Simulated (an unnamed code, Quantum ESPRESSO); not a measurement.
# Quantum ESPRESSO and the unnamed code on the carriers of BeS, part 3 of 4

Wanted: the same band-edge quantities of BeS from two programs at one cell.

Quantum ESPRESSO 7.5 and the unnamed code; DFT LDA, scalar-relativistic, plane waves, PseudoDojo norm-conserving pseudopotentials.

So far. Step 5 (Transport from the interpolated bands, Quantum ESPRESSO): The thermal density-of-states mass of electrons, 0.81 mₑ, agrees with 0.82 mₑ from the curvature and the valley count. Step 6 (Deformation potentials, Quantum ESPRESSO): One per cent more volume, by uniform scaling, moves the gap of 2.83 eV by +23 meV.

The database entry behind the starting cell differs from later determinations by our own check (0.1 to 0.3 % short, probably kX units), so it need not match the best structure at ambient conditions.

## Step 7: Zone-centre phonons and dielectric response, Quantum ESPRESSO

Polar scattering is set by the two dielectric constants and the longitudinal optical modes, which linear response at the zone centre gives.

This step: DFT LDA, scalar-relativistic, plane waves, PseudoDojo norm-conserving pseudopotentials (Quantum ESPRESSO 7.5).

The input, ph.in:

```
phonons
&inputph
   prefix = 'x'
   outdir = './tmp'
   fildyn = 'g.dyn'
   tr2_ph = 1.0d-16
   epsil = .true.
/
0.000000000 0.000000000 0.000000000
```

The input, scf.in:

```
&control
   calculation = 'scf'
   prefix = 'x'
   outdir = './tmp'
   pseudo_dir = './pseudo'
   tprnfor = .true.
   tstress = .true.
/
&system
   ibrav = 0
   nat = 2
   ntyp = 2
   ecutwfc = 88.0
   occupations = 'fixed'
   nbnd = 7
/
&electrons
   conv_thr = 1.0d-12
   mixing_beta = 0.7
   electron_maxstep = 100
/
ATOMIC_SPECIES
 Be      9.0122  Be.upf
 S      32.0600  S.upf
CELL_PARAMETERS angstrom
     0.000000000    2.397874952    2.397874952
     2.397874952    0.000000000    2.397874952
     2.397874952    2.397874952    0.000000000
ATOMIC_POSITIONS crystal
 Be     0.000000000   0.000000000   0.000000000
 S      0.250000000   0.250000000   0.250000000
K_POINTS automatic
 8 8 8 0 0 0
```

Command:

```bash
$ OMP_NUM_THREADS=1 mpirun -n 4 ph.x -nk 4 -in ph.in > ph.out
```

Log:

```text
[banner, memory and clock lines left out]
Program PHONON v.7.5

     ./tmp/x.save/

     IMPORTANT: XC functional enforced from input :
     Exchange-correlation= PW
                           (   1   4   0   0   0   0   0)
     Any further DFT definition will be discarded
     Please, verify this is what you really want

     G-vector sticks info

     Reading collected, re-writing distributed wavefunctions in ./tmp/

     Number and degeneracy of irreps per q-point
       N         xq(1)         xq(2)         xq(3)   N irreps
       1   0.000000000   0.000000000   0.000000000       2
        3   3

     Calculation of q =    0.0000000   0.0000000   0.0000000

     phonons

     bravais-lattice index     =            0
     lattice parameter (alat)  =       6.4083  a.u.
     unit-cell volume          =     186.0828 (a.u.)^3
     number of atoms/cell      =            2
     number of atomic types    =            2
     kinetic-energy cut-off    =      88.0000  Ry
     charge density cut-off    =     352.0000  Ry
     convergence threshold     =      1.0E-16
     beta                      =       0.7000
     number of iterations used =            4
     Exchange-correlation= PW
                           (   1   4   0   0   0   0   0)

     celldm(1)=    6.40826  celldm(2)=    0.00000  celldm(3)=    0.00000
     celldm(4)=    0.00000  celldm(5)=    0.00000  celldm(6)=    0.00000

     crystal axes: (cart. coord. in units of alat)
               a(1) = (  0.0000  0.7071  0.7071 )
               a(2) = (  0.7071  0.0000  0.7071 )
               a(3) = (  0.7071  0.7071  0.0000 )

     reciprocal axes: (cart. coord. in units 2 pi/alat)
               b(1) = ( -0.7071  0.7071  0.7071 )
               b(2) = (  0.7071 -0.7071  0.7071 )
               b(3) = (  0.7071  0.7071 -0.7071 )

     Atoms inside the unit cell:

     Cartesian axes

     site n.  atom      mass           positions (alat units)
        1  Be      9.0122   tau(    1) = (    0.00000    0.00000    0.00000  )
        2  S      32.0600   tau(    2) = (    0.35355    0.35355    0.35355  )

     Computing dynamical matrix for
                    q = (   0.0000000   0.0000000   0.0000000 )

     25 Sym.Ops. (with q -> -q+G )

     G cutoff =  366.1539  (  20827 G-vectors)     FFT grid: ( 40, 40, 40)
     number of k points=    29
                       cart. coord. in units 2pi/alat
        k(    1) = (   0.0000000   0.0000000   0.0000000), wk =   0.0039062
        k(    2) = (   0.0883883   0.0883883  -0.0883883), wk =   0.0312500
        k(    3) = (   0.1767767   0.1767767  -0.1767767), wk =   0.0312500
        k(    4) = (   0.2651650   0.2651650  -0.2651650), wk =   0.0312500
        k(    5) = (  -0.3535534  -0.3535534   0.3535534), wk =   0.0156250
        k(    6) = (   0.1767767   0.0000000   0.0000000), wk =   0.0234375
        k(    7) = (   0.2651650   0.0883883  -0.0883883), wk =   0.0937500
        k(    8) = (   0.3535534   0.1767767  -0.1767767), wk =   0.0937500
        k(    9) = (  -0.2651650  -0.4419417   0.4419417), wk =   0.0937500
        k(   10) = (  -0.1767767  -0.3535534   0.3535534), wk =   0.0937500
        k(   11) = (  -0.0883883  -0.2651650   0.2651650), wk =   0.0937500
        k(   12) = (   0.0000000  -0.1767767   0.1767767), wk =   0.0468750
        k(   13) = (   0.3535534   0.0000000   0.0000000), wk =   0.0234375
        k(   14) = (   0.4419417   0.0883883  -0.0883883), wk =   0.0937500
        k(   15) = (  -0.1767767  -0.5303301   0.5303301), wk =   0.0937500
        k(   16) = (  -0.0883883  -0.4419417   0.4419417), wk =   0.0937500
[...]
k(   22) = (   0.3535534   0.1767767   0.0000000), wk =   0.0937500
        k(   23) = (  -0.2651650  -0.4419417   0.6187184), wk =   0.1875000
        k(   24) = (  -0.1767767  -0.3535534   0.5303301), wk =   0.0937500
        k(   25) = (  -0.1767767  -0.5303301   0.7071068), wk =   0.0937500
        k(   26) = (  -0.0883883  -0.4419417   0.6187184), wk =   0.1875000
        k(   27) = (   0.0000000  -0.3535534   0.5303301), wk =   0.0937500
        k(   28) = (  -0.7071068   0.1767767  -0.0000000), wk =   0.0468750
        k(   29) = (  -0.7071068   0.3535534   0.0000000), wk =   0.0234375

     PseudoPot. # 1 for Be read from file:
     ./pseudo/Be.upf
     Pseudo is Norm-conserving, Zval =  4.0
     Using radial grid of 1358 points,  4 beta functions with:
                l(1) =   0
                l(2) =   0
                l(3) =   1
                l(4) =   1

     PseudoPot. # 2 for S  read from file:
     ./pseudo/S.upf
     Pseudo is Norm-conserving + core correction, Zval =  6.0
     Using radial grid of 1132 points,  6 beta functions with:
                l(1) =   0
                l(2) =   0
                l(3) =   1
                l(4) =   1
                l(5) =   2
                l(6) =   2

     Mode symmetry, T_d (-43m)  point group:

     Electric field:
     Dielectric constant
     Born effective charges as d Force / d E

     Atomic displacements:
     There are    2 irreducible representations

     Representation     1      3 modes -  To be done

     Representation     2      3 modes -  To be done

     Alpha used in Ewald sum =   2.8000

     Electric Fields Calculation

      thresh= 1.000E-02 alpha_mix =  0.700 |ddv_scf|^2 =  1.848E-07

      thresh= 4.298E-05 alpha_mix =  0.700 |ddv_scf|^2 =  1.497E-08

      thresh= 1.224E-05 alpha_mix =  0.700 |ddv_scf|^2 =  7.114E-11

      thresh= 8.434E-07 alpha_mix =  0.700 |ddv_scf|^2 =  3.490E-13

      thresh= 5.908E-08 alpha_mix =  0.700 |ddv_scf|^2 =  1.479E-15

      thresh= 3.846E-09 alpha_mix =  0.700 |ddv_scf|^2 =  1.370E-17

     End of electric fields calculation

          Dielectric constant in cartesian axis

          (       5.467144471       0.000000000       0.000000000 )
          (       0.000000000       5.467144471      -0.000000000 )
          (       0.000000000       0.000000000       5.467144471 )

          Effective charges (d Force / dE) in cartesian axis without acoustic sum rule applied (asr)

           atom    1  Be    Mean Z*:        1.53998
      Ex  (        1.53998       -0.00000        0.00000 )
      Ey  (       -0.00000        1.53998       -0.00000 )
      Ez  (       -0.00000        0.00000        1.53998 )
           atom    2  S     Mean Z*:       -1.54891
      Ex  (       -1.54891       -0.00000        0.00000 )
      Ey  (       -0.00000       -1.54891       -0.00000 )
      Ez  (        0.00000       -0.00000       -1.54891 )

          Effective charges Sum: Mean:       -0.00892
             -0.00892       -0.00000        0.00000
             -0.00000       -0.00892       -0.00000
              0.00000       -0.00000       -0.00892

          Effective charges (d Force / dE) in cartesian axis with asr applied:
           atom    1  Be    Mean Z*:        1.54445
      E*x (        1.54445       -0.00000       -0.00000 )
      E*y (        0.00000        1.54445        0.00000 )
      E*z (       -0.00000        0.00000        1.54445 )
           atom    2  S     Mean Z*:       -1.54445
      E*x (       -1.54445        0.00000        0.00000 )
      E*y (       -0.00000       -1.54445       -0.00000 )
      E*z (        0.00000       -0.00000       -1.54445 )

     Representation #   1 modes #   1   2   3

     Self-consistent Calculation

      thresh= 1.000E-02 alpha_mix =  0.700 |ddv_scf|^2 =  1.311E-07

      thresh= 3.620E-05 alpha_mix =  0.700 |ddv_scf|^2 =  8.726E-09

      thresh= 9.341E-06 alpha_mix =  0.700 |ddv_scf|^2 =  1.780E-10

      thresh= 1.334E-06 alpha_mix =  0.700 |ddv_scf|^2 =  3.093E-13

      thresh= 5.562E-08 alpha_mix =  0.700 |ddv_scf|^2 =  7.662E-15

      thresh= 8.753E-09 alpha_mix =  0.700 |ddv_scf|^2 =  1.996E-17

     End of self-consistent calculation

     Convergence has been achieved

     Representation #   2 modes #   4   5   6

     Self-consistent Calculation

      thresh= 1.000E-02 alpha_mix =  0.700 |ddv_scf|^2 =  2.239E-07

      thresh= 4.732E-05 alpha_mix =  0.700 |ddv_scf|^2 =  3.373E-09

      thresh= 5.808E-06 alpha_mix =  0.700 |ddv_scf|^2 =  1.798E-10

      thresh= 1.341E-06 alpha_mix =  0.700 |ddv_scf|^2 =  9.300E-12

      thresh= 3.050E-07 alpha_mix =  0.700 |ddv_scf|^2 =  5.779E-14

      thresh= 2.404E-08 alpha_mix =  0.700 |ddv_scf|^2 =  3.586E-16

      thresh= 1.894E-09 alpha_mix =  0.700 |ddv_scf|^2 =  1.570E-17

     End of self-consistent calculation

     Convergence has been achieved

     Number of q in the star =    1
     List of q in the star:
          1   0.000000000   0.000000000   0.000000000

          Dielectric constant in cartesian axis

          (       5.467144471       0.000000000       0.000000000 )
          (       0.000000000       5.467144471      -0.000000000 )
          (       0.000000000       0.000000000       5.467144471 )

          Effective charges (d Force / dE) in cartesian axis without acoustic sum rule applied (asr)

           atom    1  Be    Mean Z*:        1.53998
      Ex  (        1.53998       -0.00000        0.00000 )
      Ey  (       -0.00000        1.53998       -0.00000 )
      Ez  (       -0.00000        0.00000        1.53998 )
           atom    2  S     Mean Z*:       -1.54891
      Ex  (       -1.54891       -0.00000        0.00000 )
      Ey  (       -0.00000       -1.54891       -0.00000 )
      Ez  (        0.00000       -0.00000       -1.54891 )

          Effective charges Sum: Mean:       -0.00892
             -0.00892       -0.00000        0.00000
             -0.00000       -0.00892       -0.00000
              0.00000       -0.00000       -0.00892

          Effective charges (d Force / dE) in cartesian axis with asr applied:
           atom    1  Be    Mean Z*:        1.54445
      E*x (        1.54445       -0.00000       -0.00000 )
      E*y (        0.00000        1.54445        0.00000 )
      E*z (       -0.00000        0.00000        1.54445 )
           atom    2  S     Mean Z*:       -1.54445
      E*x (       -1.54445        0.00000        0.00000 )
      E*y (       -0.00000       -1.54445       -0.00000 )
      E*z (        0.00000       -0.00000       -1.54445 )

     Diagonalizing the dynamical matrix

     q = (    0.000000000   0.000000000   0.000000000 )

 **************************************************************************
     freq (    1) =       0.251518 [THz] =       8.389749 [cm-1]
     freq (    2) =       0.251518 [THz] =       8.389749 [cm-1]
     freq (    3) =       0.251518 [THz] =       8.389749 [cm-1]
     freq (    4) =      17.799190 [THz] =     593.717085 [cm-1]
     freq (    5) =      17.799190 [THz] =     593.717085 [cm-1]
     freq (    6) =      17.799190 [THz] =     593.717085 [cm-1]
 **************************************************************************

     Mode symmetry, T_d (-43m)  point group:

     freq (   1-   3) =          8.4  [cm-1]   --> T_2  G_15 P_4   I+R
     freq (   4-   6) =        593.7  [cm-1]   --> T_2  G_15 P_4   I+R
```

This step gave:

```yaml
gamma_frequencies: 8.39, 8.39, 8.39, 593.7, 593.7, 593.7 cm⁻¹ (negative: imaginary), no sum rule, no LO-TO term
gamma_symmetry: T_2 G_15 P_4 I+R, T_2 G_15 P_4 I+R, T_2 G_15 P_4 I+R, T_2 G_15 P_4 I+R, T_2 G_15 P_4 I+R, T_2 G_15 P_4 I+R
```

ε∞:

```
5.47 0.00 0.00
0.00 5.47 0.00
0.00 0.00 5.47
```

Born charge (rows field, columns displacement), before the sum rule (e), principal values of the symmetric part by kind of site:

```tsv
atom	atoms with these values	low	middle	high	mean
Be1	1	1.54	1.54	1.54	1.54
S2	1	-1.55	-1.55	-1.55	-1.55
```

In full for Be1:

```
1.54 0.00 0.00
0.00 1.54 0.00
0.00 0.00 1.54
```

Normalised displacements of the dynamical-matrix file; no sum rule. The modes at Γ (shares of kinetic energy by element, %):

```tsv
mode	frequency (cm⁻¹)	symmetry	Be %	S %
1	8.4	T_2 G_15 P_4 I+R	22	78
2	8.4	T_2 G_15 P_4 I+R	22	78
3	8.4	T_2 G_15 P_4 I+R	22	78
4	593.7	T_2 G_15 P_4 I+R	78	22
5	593.7	T_2 G_15 P_4 I+R	78	22
6	593.7	T_2 G_15 P_4 I+R	78	22
```

Displacements in mode 6 (593.7 cm⁻¹), the largest set to 1:
```
Be1  0.95  1.00 -0.77
S2  -0.27 -0.28  0.22
```

The three lowest modes stand at up to 8 cm⁻¹ in size, where pure translations would give zero.

## Step 8: Modes, infrared intensities and the static constant, Quantum ESPRESSO

The dynamical matrix is diagonalised with the sum rule, and the modes' dipoles give the ionic part of the static constant.

The input, dynmat.in:

```
&input
   fildyn = 'g.dyn'
   asr = 'simple'
   fileig = 'dynmat.eig'
   lperm = .true.
/
```

Command:

```bash
$ dynmat.x -in dynmat.in > dynmat.out
```

Log:

```text
[banner, memory and clock lines left out]
Program DYNMAT v.7.5

     Reading Dynamical Matrix from file g.dyn
     ...Force constants read
     ...epsilon and Z* read
     A direction for q was not specified:TO-LO splitting will be absent

     Polarizability (A^3 units)
     multiply by 0.401760 for Clausius-Mossotti correction
         9.802339    0.000000    0.000000
         0.000000    9.802339    0.000000
         0.000000   -0.000000    9.802339

     IR activities are in (D/A)^2/amu units

# mode   [cm-1]    [THz]      IR
    1     -0.00   -0.0000    0.0000
    2     -0.00   -0.0000    0.0000
    3     -0.00   -0.0000    0.0000
    4    593.54   17.7940    7.8229
    5    593.54   17.7940    7.8229
    6    593.54   17.7940    7.8229

Electronic dielectric permittivity tensor (relative, adimensional)
         5.467144    0.000000    0.000000
         0.000000    5.467144    0.000000
         0.000000   -0.000000    5.467144

 ... with zone-center polar mode contributions
         7.184673    0.000000   -0.000000
         0.000000    7.184673   -0.000000
        -0.000000   -0.000000    7.184673
```

Numbers from this step:

| Item | Value |
| --- | --- |
| frequencies | 0, 0, 0, 593.5, 593.5, 593.5 cm⁻¹ |

Unit eigenvectors of the mass-weighted matrix after the sum rule; no LO-TO term. The modes at Γ (shares of kinetic energy by element, %):

```tsv
mode	frequency (cm⁻¹)	symmetry	Be %	S %
1	0.0	T_2 G_15 P_4 I+R	22	78
2	0.0	T_2 G_15 P_4 I+R	22	78
3	0.0	T_2 G_15 P_4 I+R	22	78
4	593.5	T_2 G_15 P_4 I+R	78	22
5	593.5	T_2 G_15 P_4 I+R	78	22
6	593.5	T_2 G_15 P_4 I+R	78	22
```

Each mode apart, no LO-TO term. Infrared lines, with heights relative to the strongest:

```tsv
position (cm⁻¹)	lines merged	label	IR intensity, relative
594	3	T_2 G_15 P_4 I+R	100
```

ε₀ (ions relaxed, fixed cell):

```
7.18 0.00 0.00
0.00 7.18 0.00
0.00 0.00 7.18
```

The highest mode in this list at Γ, 593.5 cm⁻¹, is mostly motion of Be (78 % of the kinetic energy). The strongest infrared line lies at 594 cm⁻¹ (T_2 G_15 P_4 I+R).

## Step 9: Bands over the whole zone, the unnamed code

This step: DFT LDA, scalar-relativistic, plane waves, PseudoDojo norm-conserving pseudopotentials (unnamed code).

The input, input.yaml:

```yaml
crystal:
  lattice:
    - [0.0, 2.397874952, 2.397874952]
    - [2.397874952, 0.0, 2.397874952]
    - [2.397874952, 2.397874952, 0.0]
  atoms:
    - { symbol: Be, position: [0.0, 0.0, 0.0] }
    - { symbol: S, position: [0.25, 0.25, 0.25] }
kpoints:
  mp_grid: { grid: [8, 8, 8] }
  band_path:
    path:
      - [[0.0, 0.0, 0.0], [-0.5, -0.5, 0.0], [-0.375, -0.375, 0.25]]
      - [[-0.375, 0.0, 0.375], [0.0, 0.0, 0.0], [0.0, 0.0, 0.5], [-0.5, -0.25, 0.25], [-0.5, -0.5, 0.0]]
    npoints: 8
hamiltonian:
  xc: lda
  pseudopotentials: { kind: nc, accuracy: standard }
scf:
  occupations: { method: gaussian, width: 0.01 }
  n_extra_bands: 8
output:
  eigenvalues: true
  boltztrap: { nscf_kmesh: [22, 22, 22] }
basis:
  ecutwfc: 1197.3
checkpoint:
  read: start.run
  write: ck
  compress: false
  write_wavefunctions: false
  write_every: 100000
```

Command:

```bash
$ dft run input.yaml --threads 4 --pin off --max-ram 9216MiB --backend cpu --events-out ev --progress --plain --runs-dir out
```

Log:

```text
Warning: basis.ecutwfc = 1197.3 eV is below the records' recommended 1197.300995 eV, and the density's cutoff is lower with it unless basis.ecutrho_ratio is high enough to keep the records' density cutoff: compare with a run at a higher cutoff
scf.n_extra_bands = 8 over 5 filled bands (N_el = 10.0): the run solves 13 bands
Engine: dft, aarch64-unknown-linux-gnu
Pseudopotentials: kind: nc
[...]
--- Band table (eV; the first three rows and the last of 29) ---
  k-point 0: bands = [... 1 lower, -8.1384, 5.7565, 5.7565, 5.7565, 11.2680, 11.2680, 11.2680, 11.7024, ... 4 higher]
  k-point 1: bands = [... 1 lower, -7.9524, 4.4978, 5.5426, 5.5426, 11.2578, 11.6406, 11.6406, 12.9872, ... 4 higher]
  k-point 2: bands = [... 1 lower, -7.4368, 2.3056, 5.1215, 5.1215, 11.2528, 12.1976, 12.1976, 15.0872, ... 4 higher]
  k-point 28: bands = [... 1 lower, -5.7793, 1.3881, 1.6484, 2.1857, 12.0849, 13.6316, 14.1366, 14.7208, ... 4 higher]
[key lines of the parts left out:]
SCF converged after 2 iterations
Free energy (F): -679.500137 eV
Fermi energy:    7.171776 eV
```

Run time: 9.2 s. Hardware: 4 threads; peak memory 0.48 GiB; 36 s of CPU time.

Numbers from this step:

```
free energy                         : -679.5001 eV
energy per atom                     : -339.7501 eV
direct gap on the ground-state mesh : 5.511 eV
```

The electronic bands at the labelled points (eV, zero at the Fermi level of the run; v1 is the highest filled band, c1 the lowest empty one):

```tsv
point	v3	v2	v1	c1	c2	c3	c4
Γ	-1.42	-1.42	-1.42	4.10	4.10	4.10	4.53
halfway	-4.23	-3.13	-3.13	2.84	5.07	7.25	7.25
X	-6.62	-4.20	-4.20	1.42	3.35	11.40	11.40
halfway	-6.50	-4.80	-4.08	1.97	3.99	10.63	10.94
U	-6.13	-5.76	-3.73	2.73	6.00	9.12	10.00
jump to K	-6.13	-5.76	-3.73	2.73	6.00	9.12	10.00
halfway	-5.09	-3.68	-2.04	4.79	5.37	5.76	7.27
Γ	-1.42	-1.42	-1.42	4.10	4.10	4.10	4.53
halfway	-4.87	-2.05	-2.05	4.08	5.03	5.03	7.92
L	-7.47	-2.51	-2.51	4.05	4.99	4.99	9.67
halfway	-6.92	-4.32	-3.37	4.49	5.12	7.73	9.05
W	-5.78	-5.52	-4.99	4.91	6.46	6.96	7.55
halfway	-6.37	-4.71	-4.63	2.72	4.41	9.71	10.00
X	-6.62	-4.20	-4.20	1.42	3.35	11.40	11.40
```

The electronic bands as a text plot (rows in eV, shown from -7.5 to 4.5 only):

```
    4.3 |++     ++      +     ++   ++++++++++++++++++++      +
    3.8 | +++     +    +    ++                              + ++
    3.3 |    +     ++++    +                                    +
    2.8 |     ++         ++                                  +
    2.3 |       ++      +                                     +
    1.8 |         +++ ++                                       +
    1.3 |            +                                          +
    0.8 |
    0.3 |
   -0.2 |
   -0.7 |
   -1.2 |*                           ***
   -1.7 | *                      *****  ****
   -2.2 |  **                 ***  **       ****
   -2.7 |    *              **   ****    **     *****
   -3.2 |    ***           *                        ***
   -3.7 |       ***      **     *          *         * *
   -4.2 |     **   ******     ** **                   * *      **
   -4.7 |              *                    *          * * ****
   -5.2 |       **      *   **  *                       * ***
   -5.7 |         *      ***  **             **          ***
   -6.2 |          **   ******                          *   **
   -6.7 |            ***                       *      **      ***
   -7.2 |                                       ******
         Γ           X  U|K            Γ         L        W     X
```

The path shows an indirect gap of 2.83 eV (valence top at Γ, conduction bottom at X). The least direct gap is 5.51 eV.

(Part 3 of 4 ends here.)

[Launcher and loader lines and one remark on files are left out of these logs.]

[Logs are printed without paths, hosts, clocks, repeated set-up lines and the standing remarks that a program may print on its own settings, such as how far it seeks lower states.]

[Hosts, paths, dates, database ids (printed as entryN), source tags and the programs' standing remarks are cut or masked in the printed files.]
